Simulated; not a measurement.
Entries from a set of simulations; values are calculated unless marked as measured.

## TlS (Pm-3m): from the cell to its phonons

It takes space group Pm-3m (No. 221, cubic). The conventional cell has a = 3.513 Å, b = 3.513 Å, c = 3.513 Å, α = 90.00°, β = 90.00°, γ = 90.00°. Tl has 8 S at 3.04 Å nearest. Nearest to S lie 8 Tl at 3.04 Å. Farther neighbours and most contacts between anions are not listed.

```
Tl S
1.0
     3.51343    0.00000    0.00000
     0.00000    3.51343    0.00000
     0.00000    0.00000    3.51343
Tl S
1 1
Cartesian
  1.7567 1.7567 1.7567
  0.0000 0.0000 0.0000
```

| Item | Value |
| --- | --- |
| method | DFT PBEsol, scalar-relativistic, plane waves, PAW; PAW set soft_1 |
| program | unnamed code |
| settings of one run | cutoff 420 eV, 12×12×12 k-mesh, 4×4×4 q-mesh, Methfessel-Paxton occupations, smearing width 0.2 eV, PAW set soft 1 |
| cost | 4 runs, 3.4 min in all on 4 threads of Arm Neoverse V1, shared host (the runs of this entry) |
| notes | The program’s warnings: eigensolver not converged and vibrations at or below zero. With no gap, or one that is small against the smearing, the frequencies hang on the k mesh and the smearing, most of all near Kohn anomalies. The phonon runs are without spin polarisation, although the cell has an odd electron count. Spin-orbit coupling is left out, which can matter for the heavy elements here. The PAW files were made for PBE and serve the other functionals too. A phonon run warned that its eigensolver left some bands unconverged in a pass. These are harmonic frequencies at zero temperature: anharmonic shifts, linewidths and thermal expansion are left out. |
| space group after relaxation (within 0.01 Å) | Pm-3m |
| volume per atom | 21.7 Å³ |
| electronic character | no gap on this mesh |
| highest optical mode at the zone centre (no LO-TO term) | 56.8 cm⁻¹ |
| lowest optical zone-centre mode | 56.8 cm⁻¹ |
| lowest mode on the q mesh (acoustic modes at Γ apart) | -128 cm⁻¹ |
| highest frequency on the path or at a solved wavevector | 188 cm⁻¹ |
| imaginary modes on the 4×4×4 q mesh | yes |

Modes are clearly imaginary (beyond 10i cm⁻¹) at 5 of the 10 irreducible wavevectors, most at q = (0, -0.5, -0.5) (127.8i cm⁻¹), so this structure is not a minimum of the energy. The optical modes at Γ form one degenerate level at 57 cm⁻¹.

[Logs are printed without paths, hosts, clocks, repeated set-up lines and the standing remarks that a program may print on its own settings, such as how far it seeks lower states.]

[Hosts, paths, dates, database ids (printed as entryN), source tags and the programs' standing remarks are cut or masked in the printed files.]
